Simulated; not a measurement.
# Sr (Fm-3m): ballistic conductance

Aim: how many channels does Sr (Fm-3m) offer at the Fermi level, and how does that depend on direction?

Calculated with an electronic-structure code; plane-wave DFT, PBE, PAW files; ballistic transport by layer matching (Landauer), zero bias.

## 1. Starting point

It takes space group Fm-3m (No. 225, cubic). The conventional cell has a = 6.076 Å, b = 6.076 Å, c = 6.076 Å, α = 90.00°, β = 90.00°, γ = 90.00°. Nearest to Sr lie 12 Sr at 4.30 Å.

## 2. Ground state

A single point of the primitive cell comes first: the pressure and the density of states show where the cell and the Fermi level stand, and the states by energy give velocity sums over the whole Fermi surface.

File input.yaml:

```yaml
crystal:
  lattice:
    - [0.0, 3.038, 3.038]
    - [3.038, 0.0, 3.038]
    - [3.038, 3.038, 0.0]
  atoms:
    - { symbol: Sr, position: [0.0, 0.0, 0.0] }
hamiltonian:
  xc: pbe
scf:
  occupations: { method: fermi_dirac, width: 0.1 }
kpoints:
  mp_grid: { grid: [12, 12, 12] }
output:
  states_by_energy: { minimum_broadening: 0.025 }
  dos: { projected: false, e_range: [-8, 6], de: 0.05 }
  forces: true
  stress: true
```

Launch:

```console
dft run input.yaml --threads 4 --pin off --max-ram 15360MiB --backend cpu --events-out ev --progress --plain --runs-dir out
```

Numbers of over 12 decimals in the logs are rounded to 6 here.

Log:

```text
Engine: dft, aarch64-unknown-linux-gnu
Pseudopotentials: kind: paw
Pseudopotential: Sr, paw, valence charge 10, recommended cutoff 420 eV (normal), Sr.paw
Functional definition: PBE
  parameter kappa = 0.804
  parameter beta = 0.066725
  exchange = pbe_x(kappa = kappa, mu = beta*pi^2/3)
  correlation = pbe_c(beta = beta)
Crystal: 1 atoms, lattice volume = 56.078 Å³
Basis set: ecut = 420 eV, 1067 PW (Γ), exchange–correlation on 60×60×60 points (8 copies of the dense FFT grid, shifted against one another)
Bands: 9, of which v1, the nominal top of the filled ones, is band 5 counted from 1 (4 counted from 0)
Symmetry: 48 space group operations
Space group: Fm-3m (ITA 225), of the structure as read, at distance tolerance 3.8e-5 Å
k-points: 72 of 1728
Non-local potential: Sr, projectors of the file, l = 0: 3, l = 1: 2, l = 2: 2
PAW form: soft (Blöchl's): semilocal exchange-correlation on the pseudo side does not see the compensation charge
PAW one-centre angular grid: Sr, 110 points (default); XC on 64 Gauss nodes
Initial density: superposition of atomic densities (neutral atoms: chi_scale 0, normalization atom), corrected by the library's trained network
Initial wavefunctions: pseudopotential atomic-orbital guess
Functional: x = pbe(κ = 0.804, μ = 0.219515), c = pbe(β = 0.066725)
SCF iter   1: F=—  HF=-3544.241232 eV  |F-HF|=—  |Δ(HF+E_count)|=         —  Δρ=7.71e-4  dr2=4.91e-4  ethr=1.77e-3  ⟨swp⟩=6.6  Hψ=5638  notcnv=0
preconditioner: auto → none  [metal: Δε(μ)=0.014 eV  Ē_g=3.467 eV  σ=0.100 eV  W_gap=0.04  n_scr=8 (ndim 8)  ℏωp=7.0 eV  f_vac=0.000  D(μ)=1.34/eV (n_scr^D=14)  sad-step TF]
SCF iter   2: F=—  HF=-3544.241835 eV  |F-HF|=—  |Δ(HF+E_count)|=   6.03e-4  Δρ=4.64e-4  dr2=2.34e-4  ethr=4.91e-6  ⟨swp⟩=3.0  Hψ=1787  notcnv=0
SCF iter   3: F=—  HF=-3544.241873 eV  |F-HF|=—  |Δ(HF+E_count)|=   3.84e-5  Δρ=1.82e-4  dr2=2.51e-5  ethr=2.34e-6  ⟨swp⟩=1.0  Hψ=648  notcnv=0
SCF iter   4: F=—  HF=-3544.241863 eV  |F-HF|=—  |Δ(HF+E_count)|=   1.03e-5  Δρ=9.47e-5  dr2=2.55e-6  ethr=2.51e-7  ⟨swp⟩=2.4  Hψ=984  notcnv=0
SCF iter   5: F=—  HF=-3544.241863 eV  |F-HF|=—  |Δ(HF+E_count)|=   7.94e-8  Δρ=2.77e-5  dr2=1.85e-7  ethr=2.55e-8  ⟨swp⟩=3.0  Hψ=1122  notcnv=0
SCF iter   6: F=-3544.241863 eV  HF=-3544.241863 eV  |F-HF|=5.96e-9  |Δ(HF+E_count)|=   5.81e-8  Δρ=6.39e-6  dr2=1.15e-8  ethr=1.00e-9  ⟨swp⟩=6.1  Hψ=3484  notcnv=0
SCF 1 converged in 6 iterations: F = -3544.241863 eV  dr2 = 1.15e-8
  greatest PAW one-centre occupation: 0.988 electrons in one spin orbital (limit 2), on the Sr atom at site 0 (counted from 0), in its partial waves of l = 0
NSCF: frozen V_eff on 8 k-points
SCF converged after 6 iterations
Free energy (F): -3544.241863 eV
Harris-Foulkes:  -3544.241863 eV  (|F-HF|=5.96e-9)
Internal energy: -3544.198081 eV  (E = F + TS)
E sigma→0 (E₀):  -3544.219972 eV
Entropy (-TS):   -0.043782 eV (-43.782 meV/atom)
Fermi energy:    4.914141 eV
--- Per-component energies (eV) ---
  E_band       = -137.880634
  E_kinetic    = 241.311396
  E_local      = -776.206127  (includes V_loc(G=0)·N_el)
  E_nonlocal   = 202.830717
  E_hartree    = 197.026155
  E_xc         = -171.159733
  E_vxc        = -159.155273  (∫ρ·V_xc dr)
  E_paw        = -2694.712234  (= ΣΔE_a)
  E_vpaw       = -40.711594  (= ΣTr[D̂ρ^β])
  E_aug_tail   = -0.000001  (compensation charges beyond the density's cutoff)
  E_ewald      = -543.288252
  E_smearing   = -0.043782  (= −TS)
  E_closure    = -0.000000  (closes the sum)
  Σ components = -3544.241863   (vs F -3544.241863, Δ=0.00e0)
--- Forces (eV/Å), atoms counted from 1 ---
  atom   1  Sr    -0.00000000    -0.00000000    -0.00000000
  max |Σ_I F_I| component: 1.36e-32 eV/Å
--- Stress (GPa, compression-positive) ---
       -0.209808      -0.000000       0.000000
        0.000000      -0.209808       0.000000
        0.000000      -0.000000      -0.209808
  P = ⅓ Tr σ = -0.2098 GPa (-2.098 kbar)
--- Band table (eV; the first three rows and the last of 72) ---
  k-point 0: bands = ["-31.6887", "-13.5815", "-13.5815", "-13.5815", "1.3214", "7.2670", "7.2670", "7.2670", "8.7053"]
  k-point 1: bands = ["-31.6879", "-13.5941", "-13.5832", "-13.5832", "1.4312", "7.0934", "7.3185", "7.3185", "8.6353"]
  k-point 2: bands = ["-31.6856", "-13.6282", "-13.5879", "-13.5879", "1.7502", "6.6812", "7.4187", "7.4187", "8.5352"]
  k-point 71: bands = ["-31.6719", "-13.7013", "-13.7013", "-13.6501", "5.0172", "5.5586", "5.5586", "7.1354", "10.0242"]
```

Elapsed: 12 s, on 4 threads of Arm Neoverse V1, shared host; peak memory 0.61 GiB; 45 s of CPU time.

Reading the cycles: dr2 is the Hartree energy of the density residual (eV), the measure of convergence; HF is the Harris–Foulkes estimate of the energy, which meets the free energy F at convergence.

This step gave:

* free energy: -3544.2419 eV
* energy at zero smearing: -3544.2200 eV
* Fermi energy: 4.914 eV
* pressure: -0.2098 GPa

The density of states has structure finer than the step of the table below, so its rows give means over 0.25 eV, whole bins alone (the curve runs from -8 to 1.65 eV). Peaks (eV: height): -0.600: 1.08, 0.450: 3.38, 0.900: 2.87.

Cut short of the highest computed levels, where the bands run out. The density of states by energy, zero at the Fermi level; means over each step:

| energy (eV) | density of states (states/eV a cell) |
| --- | --- |
| -3.75 | 1.5e-5 |
| -3.50 | 0.0549 |
| -3.25 | 0.151 |
| -3.00 | 0.213 |
| -2.75 | 0.268 |
| -2.50 | 0.324 |
| -2.25 | 0.380 |
| -2.00 | 0.443 |
| -1.75 | 0.513 |
| -1.50 | 0.600 |
| -1.25 | 0.731 |
| -1.00 | 0.911 |
| -0.75 | 0.943 |
| -0.50 | 1.01 |
| -0.25 | 0.947 |
| 0.00 | 0.914 |
| 0.25 | 1.84 |
| 0.50 | 2.58 |
| 0.75 | 2.05 |
| 1.00 | 2.56 |
| 1.25 | 1.71 |
| 1.50 | 1.36 |

The pressure of -0.21 GPa shows that this functional would shrink the cell, by an amount that the stiffness sets; the lattice is kept as given.

## 3. Current along the normal of (100)

The cell is set up so that its first two vectors span the (100) plane. A perfect crystal passes every channel, so the count of right-moving states at the Fermi level is the result. The mesh across the current, 18×18, is finer than the density's, because channels open and close sharply across the zone. Energies from -0.27 to 0.27 eV in steps of 0.036 eV cover the slope of the Fermi function at 300 K, so the program can form a conductance.

System of this step: Sr. The structure is cubic, space group Fm-3m (No. 225). Conventional cell: a = 6.076 Å, b = 6.076 Å, c = 6.076 Å, α = 90.00°, β = 90.00°, γ = 90.00°. Nearest to Sr lie 12 Sr at 4.30 Å. built on the (1 0 0) plane.

File input.yaml:

```yaml
crystal:
  lattice:
    - [4.2963808025, 0.0, 0.0]
    - [0.0, 4.2963808025, 0.0]
    - [0.0, 0.0, 6.076]
  atoms:
    - { symbol: Sr, position: [0.0, 0.0, 0.0] }
    - { symbol: Sr, position: [0.5, 0.5, 0.5] }
hamiltonian:
  xc: pbe
scf:
  occupations: { method: fermi_dirac, width: 0.1 }
kpoints:
  mp_grid: { grid: [9, 9, 7] }
output:
  transmission:
    leads: [[0, 0]]
    kmesh: [18, 18]
    e_range: [-0.27, 0.27]
    de: 0.036
```

Log:

```text
[...]
Crystal: 2 atoms, lattice volume = 112.156 Å³
Basis set: ecut = 420 eV, 2173 PW (Γ)
Bands: 14, of which v1, the nominal top of the filled ones, is band 10 counted from 1 (9 counted from 0)
Symmetry: 32 space group operations
[...]
k-points: 60 of 567
[...]
SCF iter   1: F=—  HF=-7088.481926 eV  |F-HF|=—  |Δ(HF+E_count)|=         —  Δρ=7.50e-4  dr2=9.58e-4  ethr=1.77e-3  ⟨swp⟩=10.2  Hψ=14198  notcnv=0
automatic band count: the SCF goes on with 18 bands, as 14 were too few: the levels above may hold too much charge
[...]
SCF iter   2: F=—  HF=-7088.482910 eV  |F-HF|=—  |Δ(HF+E_count)|=   9.84e-4  Δρ=4.69e-4  dr2=4.69e-4  ethr=4.79e-6  ⟨swp⟩=3.2  Hψ=2395  notcnv=0
[...]
SCF iter   6: F=-7088.482967 eV  HF=-7088.482967 eV  |F-HF|=6.71e-9  |Δ(HF+E_count)|=   3.59e-8  Δρ=3.51e-6  dr2=1.69e-8  ethr=5.00e-10  ⟨swp⟩=4.8  Hψ=3972  notcnv=0
SCF 1 converged in 6 iterations: F = -7088.482967 eV  dr2 = 1.69e-8
[...]
transmission: 72 of 660 steps passed
transmission: 132 of 660 steps passed
[...]
transmission: 660 of 660 steps passed
Second SCF, for the conductance: iteration 1, dr2 1.195e-4 eV
Second SCF, for the conductance: iteration 2, dr2 6.531e-5 eV
Second SCF, for the conductance: iteration 3, dr2 5.480e-6 eV
Second SCF, for the conductance: iteration 4, dr2 5.667e-8 eV
transmission: 72 of 660 steps passed
transmission: 132 of 660 steps passed
[...]
transmission: 660 of 660 steps passed
SCF converged after 6 iterations
Free energy (F): -7088.482967 eV
[...]
Internal energy: -7088.394376 eV  (E = F + TS)
E sigma→0 (E₀):  -7088.438671 eV
Entropy (-TS):   -0.088591 eV (-44.296 meV/atom)
Fermi energy:    4.915353 eV
[...]
--- Band table (eV; the first three rows and the last of 60) ---
  k-point 0: bands = [... 6 lower, -13.5808, -13.5808, 1.3215, 4.3206, 5.3032, 5.9395, 7.2672, 7.2673, ... 4 higher]
  k-point 1: bands = [... 6 lower, -13.5841, -13.5841, 1.4292, 4.1033, 5.3683, 6.0072, 7.1035, 7.3183, ... 4 higher]
  k-point 2: bands = [... 6 lower, -13.5935, -13.5935, 1.7442, 3.5487, 5.5603, 6.2702, 6.7162, 7.4742, ... 4 higher]
  k-point 59: bands = [... 6 lower, -13.6449, -13.6437, 4.8555, 4.9820, 5.3732, 5.5120, 5.5956, 5.6357, ... 4 higher]
--- Transmission ---
  basis      : 161 plane waves across, 12 finite elements along
  points     : 55, standing for a mesh of 18 x 18
  filling    : by a second SCF (4 iterations) under fermi_dirac of width 0.025852 eV on a mesh of 18 x 18 x 52, whose Fermi level is 4.947066 eV
  energies   : 16 from -0.270000 to 0.270000 eV about the Fermi level, 0.036000 eV apart; the leads are filled to 0.000000 eV, and channels, transmission and decay are at 0.018000 eV
  crystal 0  : Sr2, at the sites [0, 0], period 6.0760 Å: whole cells are its period
    offset         : up to 0.0000 Å between an atom of the period and one for which it stands
    filled         : 0.1 meV over the level at which it is neutral
    channels       : 1.018519e0 a spin
    conductance    : 3.3671e14 S/m² at 300 K; may be off by some 0.1 % by where its bands' edges are placed, 6.7 % from the k-mesh, 0.0 % from the distance to neutral
    slowest decay  : 0.0012 /Å at (0.4444, 0.3889)
```

The job ended after 7.7 min (4 threads; peak memory 2.2 GiB; 21 min of CPU time).

This step gave:

| Item | Value |
| --- | --- |
| free energy | -7088.4830 eV |
| energy at zero smearing | -7088.4387 eV |
| Fermi energy | 4.915 eV |
| cell area | 18.46 Å² |
| ballistic conductance of the lead | 3.37e14 S/m² |
| estimated errors of the lead's conductance | 0.1, 6.7, 0 % (band edges, k-mesh, distance from neutral) |
| lead conductance per cell | 0.8022 G₀ |

Per spin. The open channels, zone mean, lead by energy, zero at the Fermi level:

| energy (eV) | open channels, zone mean, lead |
| --- | --- |
| -0.270 | 0.809 |
| -0.234 | 0.759 |
| -0.198 | 0.722 |
| -0.162 | 0.636 |
| -0.126 | 0.660 |
| -0.090 | 0.586 |
| -0.054 | 0.660 |
| -0.018 | 0.562 |
| 0.018 | 1.02 |
| 0.054 | 0.981 |
| 0.090 | 0.951 |
| 0.126 | 1.10 |
| 0.162 | 1.10 |
| 0.198 | 1.21 |
| 0.234 | 1.21 |
| 0.270 | 1.28 |

Open channels over k1 and k2. At -0.0180 eV from the Fermi level (the log's summary may quote the solved energy on the other side of it).

Ten even steps from '0' (0.00) to '9' (2.00):
```
999900000000000999
999900000000000999
099999900000999999
000955555555555900
000955000000055900
000950000000005900
000050000000005000
000050000000005000
000050000000005000
000050000000005000
000050000000005000
000950000000005900
000955000000055900
000955555555555900
099999900000999999
999900000000000999
999900000000000999
999000000000000099
```
Columns: k1 (b1) from -0.5 to 0.444; rows upwards: k2 (b2) from -0.5 to 0.444.

K parallel (0, 0); listed up to 1.5 Å⁻¹. Table of Im kz of the slowest decaying states by energy, zero at the Fermi level:

| energy (eV) | decay 1 (Å⁻¹) | decay 2 (Å⁻¹) | decay 3 (Å⁻¹) | decay 4 (Å⁻¹) |
| --- | --- | --- | --- | --- |
| -0.270 | 0.184 | 0.434 | 0.451 | 1.00 |
| -0.234 | 0.194 | 0.425 | 0.438 | 0.998 |
| -0.198 | 0.203 | 0.416 | 0.425 | 0.994 |
| -0.162 | 0.212 | 0.406 | 0.411 | 0.990 |
| -0.126 | 0.222 | 0.396 | 0.397 | 0.986 |
| -0.090 | 0.231 | 0.382 | 0.385 | 0.982 |
| -0.054 | 0.241 | 0.367 | 0.373 | 0.977 |
| -0.018 | 0.253 | 0.351 | 0.359 | 0.973 |
| 0.018 | 0.267 | 0.334 | 0.342 | 0.969 |
| 0.054 | 0.293 | 0.313 | 0.316 | 0.964 |
| 0.090 | 0.297 | 0.301 | 0.960 | 1.17 |
| 0.126 | 0.276 | 0.299 | 0.956 | 1.17 |
| 0.162 | 0.254 | 0.297 | 0.951 | 1.16 |
| 0.198 | 0.229 | 0.295 | 0.947 | 1.16 |
| 0.234 | 0.202 | 0.292 | 0.942 | 1.15 |
| 0.270 | 0.170 | 0.290 | 0.938 | 1.15 |

The program's largest error estimate for it is 6.7 %, from the k-mesh.

By hand: G/A = G0 N/A = 7.748×10⁻⁵ S × 0.8022 / 18.46×10⁻²⁰ m² = 0.337×10¹⁵ S/m², with N the thermal mean of the channels per spin.

## 4. Current along the normal of (110)

The cell is set up so that its first two vectors span the (110) plane. A perfect crystal passes every channel, so the count of right-moving states at the Fermi level is the result.

This run holds the same structure in another cell (b 4.296 → 6.076 Å, c 6.076 → 4.296 Å).

File input.yaml:

```yaml
crystal:
  lattice:
    - [4.2963808025, 0.0, 0.0]
    - [0.0, 6.076, 0.0]
    - [0.0, 0.0, 4.2963808025]
  atoms:
    - { symbol: Sr, position: [0.0, 0.0, 0.0] }
    - { symbol: Sr, position: [0.5, 0.5, 0.5] }
hamiltonian:
  xc: pbe
scf:
  occupations: { method: fermi_dirac, width: 0.1 }
kpoints:
  mp_grid: { grid: [9, 7, 9] }
output:
  transmission:
    leads: [[0, 0]]
    kmesh: [18, 12]
    e_range: [-0.27, 0.27]
    de: 0.036
```

Log:

```text
[...]
Crystal: 2 atoms, lattice volume = 112.156 Å³
Basis set: ecut = 420 eV, 2173 PW (Γ)
Bands: 14, of which v1, the nominal top of the filled ones, is band 10 counted from 1 (9 counted from 0)
Symmetry: 32 space group operations
[...]
k-points: 60 of 567
[...]
SCF iter   1: F=—  HF=-7088.481862 eV  |F-HF|=—  |Δ(HF+E_count)|=         —  Δρ=7.54e-4  dr2=9.62e-4  ethr=1.77e-3  ⟨swp⟩=10.2  Hψ=14208  notcnv=0
[...]
SCF iter   6: F=-7088.482967 eV  HF=-7088.482967 eV  |F-HF|=8.07e-9  |Δ(HF+E_count)|=   4.49e-8  Δρ=3.63e-6  dr2=1.86e-8  ethr=5.00e-10  ⟨swp⟩=4.7  Hψ=3854  notcnv=0
SCF 1 converged in 6 iterations: F = -7088.482967 eV  dr2 = 1.86e-8
[...]
transmission: 56 of 560 steps passed
transmission: 112 of 560 steps passed
[...]
transmission: 560 of 560 steps passed
Second SCF, for the conductance: iteration 1, dr2 1.241e-4 eV
Second SCF, for the conductance: iteration 2, dr2 6.793e-5 eV
Second SCF, for the conductance: iteration 3, dr2 5.793e-6 eV
Second SCF, for the conductance: iteration 4, dr2 5.751e-8 eV
transmission: 56 of 560 steps passed
transmission: 112 of 560 steps passed
[...]
transmission: 560 of 560 steps passed
SCF converged after 6 iterations
Free energy (F): -7088.482967 eV
[...]
Internal energy: -7088.394376 eV  (E = F + TS)
E sigma→0 (E₀):  -7088.438671 eV
Entropy (-TS):   -0.088591 eV (-44.296 meV/atom)
Fermi energy:    4.915355 eV
[...]
--- Band table (eV; the first three rows and the last of 60) ---
  k-point 0: bands = [... 6 lower, -13.5808, -13.5808, 1.3215, 4.3206, 5.3032, 5.9395, 7.2672, 7.2673, ... 4 higher]
  k-point 1: bands = [... 6 lower, -13.5853, -13.5819, 1.4514, 4.4373, 5.3180, 5.8869, 7.0685, 7.3178, ... 4 higher]
  k-point 2: bands = [... 6 lower, -13.5975, -13.5853, 1.8285, 4.7581, 5.2361, 5.7744, 6.6354, 7.3305, ... 4 higher]
  k-point 59: bands = [... 6 lower, -13.6449, -13.6437, 4.8555, 4.9820, 5.3732, 5.5120, 5.5956, 5.6357, ... 4 higher]
--- Transmission ---
  basis      : 235 plane waves across, 8 finite elements along
  points     : 70, standing for a mesh of 18 x 12
[...]
crystal 0  : Sr2, at the sites [0, 0], period 4.2964 Å: whole cells are its period
[...]
filled         : 0.1 meV over the level at which it is neutral
    channels       : 1.231481e0 a spin
[...]
slowest decay  : 0.0023 /Å at (0.2778, 0.1667)
```

Wall time 16 min (4 threads); peak memory 1.6 GiB.

Numbers from this step:

| Property | Result |
| --- | --- |
| cell area | 26.10 Å² |
| ballistic conductance of the lead | 2.95e14 S/m² |
| estimated errors of the lead's conductance | 0.1, 9.5, 0.1 % (band edges, k-mesh, distance from neutral) |
| lead conductance per cell | 0.9929 G₀ |

Per spin. The open channels, zone mean, lead by energy, zero at the Fermi level:

| energy (eV) | open channels, zone mean, lead |
| --- | --- |
| -0.270 | 1.12 |
| -0.234 | 1.06 |
| -0.198 | 1.04 |
| -0.162 | 0.972 |
| -0.126 | 0.898 |
| -0.090 | 0.898 |
| -0.054 | 0.824 |
| -0.018 | 0.731 |
| 0.018 | 1.23 |
| 0.054 | 1.14 |
| 0.090 | 1.17 |
| 0.126 | 1.24 |
| 0.162 | 1.41 |
| 0.198 | 1.43 |
| 0.234 | 1.48 |
| 0.270 | 1.56 |

Open channels over k1 and k2. At -0.0180 eV from the Fermi level (the log's summary may quote the solved energy on the other side of it).

Values, 12 rows by 16 columns, each cell a mean:
```
2.00 2.00 2.00 1.11 0.00 0.00 0.00 0.00 0.00 0.00 0.00 0.00 0.00 1.33 2.00 2.00
0.00 0.44 2.00 1.11 0.00 0.00 0.00 0.00 0.00 0.00 0.00 0.00 0.00 1.33 2.00 0.22
0.00 0.00 0.67 2.00 0.89 0.00 0.00 0.00 0.00 0.00 0.00 0.00 1.11 2.00 0.44 0.00
0.00 0.00 0.67 2.00 2.00 0.67 0.00 0.00 0.00 0.00 0.00 0.89 2.00 2.00 0.44 0.00
0.00 0.00 0.00 0.89 2.00 2.00 2.00 2.00 2.00 2.00 2.00 2.00 2.00 0.67 0.00 0.00
0.00 0.00 0.00 0.44 1.56 2.00 2.00 2.00 2.00 2.00 2.00 2.00 1.44 0.33 0.00 0.00
0.00 0.00 0.00 0.89 2.00 2.00 2.00 2.00 2.00 2.00 2.00 2.00 2.00 0.67 0.00 0.00
0.00 0.00 0.67 2.00 2.00 0.67 0.00 0.00 0.00 0.00 0.00 0.89 2.00 2.00 0.44 0.00
0.00 0.00 0.67 2.00 0.89 0.00 0.00 0.00 0.00 0.00 0.00 0.00 1.11 2.00 0.44 0.00
0.00 0.44 2.00 1.11 0.00 0.00 0.00 0.00 0.00 0.00 0.00 0.00 0.00 1.33 2.00 0.22
2.00 2.00 2.00 1.11 0.00 0.00 0.00 0.00 0.00 0.00 0.00 0.00 0.00 1.33 2.00 2.00
2.00 2.00 1.33 0.00 0.00 0.00 0.00 0.00 0.00 0.00 0.00 0.00 0.00 0.00 1.56 2.00
```
Columns: k1 (b1) from -0.5 to 0.444; rows upwards: k2 (b2) from -0.5 to 0.417.

K parallel (0, 0); listed up to 1.5 Å⁻¹. The Im kz of the slowest decaying states by energy, zero at the Fermi level:

| energy (eV) | decay 1 (Å⁻¹) | decay 2 (Å⁻¹) | decay 3 (Å⁻¹) | decay 4 (Å⁻¹) |
| --- | --- | --- | --- | --- |
| -0.270 | 0.460 | 0.562 | 0.723 | 0.814 |
| -0.234 | 0.450 | 0.554 | 0.719 | 0.809 |
| -0.198 | 0.439 | 0.545 | 0.714 | 0.805 |
| -0.162 | 0.429 | 0.536 | 0.710 | 0.800 |
| -0.126 | 0.418 | 0.527 | 0.705 | 0.796 |
| -0.090 | 0.406 | 0.517 | 0.701 | 0.792 |
| -0.054 | 0.394 | 0.508 | 0.696 | 0.787 |
| -0.018 | 0.382 | 0.498 | 0.692 | 0.782 |
| 0.018 | 0.0216 | 0.368 | 0.488 | 0.687 |
| 0.054 | 0.0280 | 0.354 | 0.477 | 0.682 |
| 0.090 | 0.0289 | 0.339 | 0.466 | 0.677 |
| 0.126 | 0.0244 | 0.322 | 0.455 | 0.673 |
| 0.162 | 0.00634 | 0.304 | 0.443 | 0.668 |
| 0.198 | 0.283 | 0.431 | 0.663 | 0.755 |
| 0.234 | 0.258 | 0.418 | 0.658 | 0.750 |
| 0.270 | 0.228 | 0.405 | 0.653 | 0.745 |

The ballistic conductance of the lead is 2.9e14 S/m², 12 % under the 3.4e14 S/m² of the last finished run, no more than the error estimates, leads' steps apart, of 6.7 and 9.5 % together.

(Continued in part 2 of 2.)

[Logs are printed without paths, hosts, clocks, repeated set-up lines and the standing remarks that a program may print on its own settings, such as how far it seeks lower states.]

[Hosts, paths, dates, database ids (printed as entryN), source tags and the programs' standing remarks are cut or masked in the printed files.]
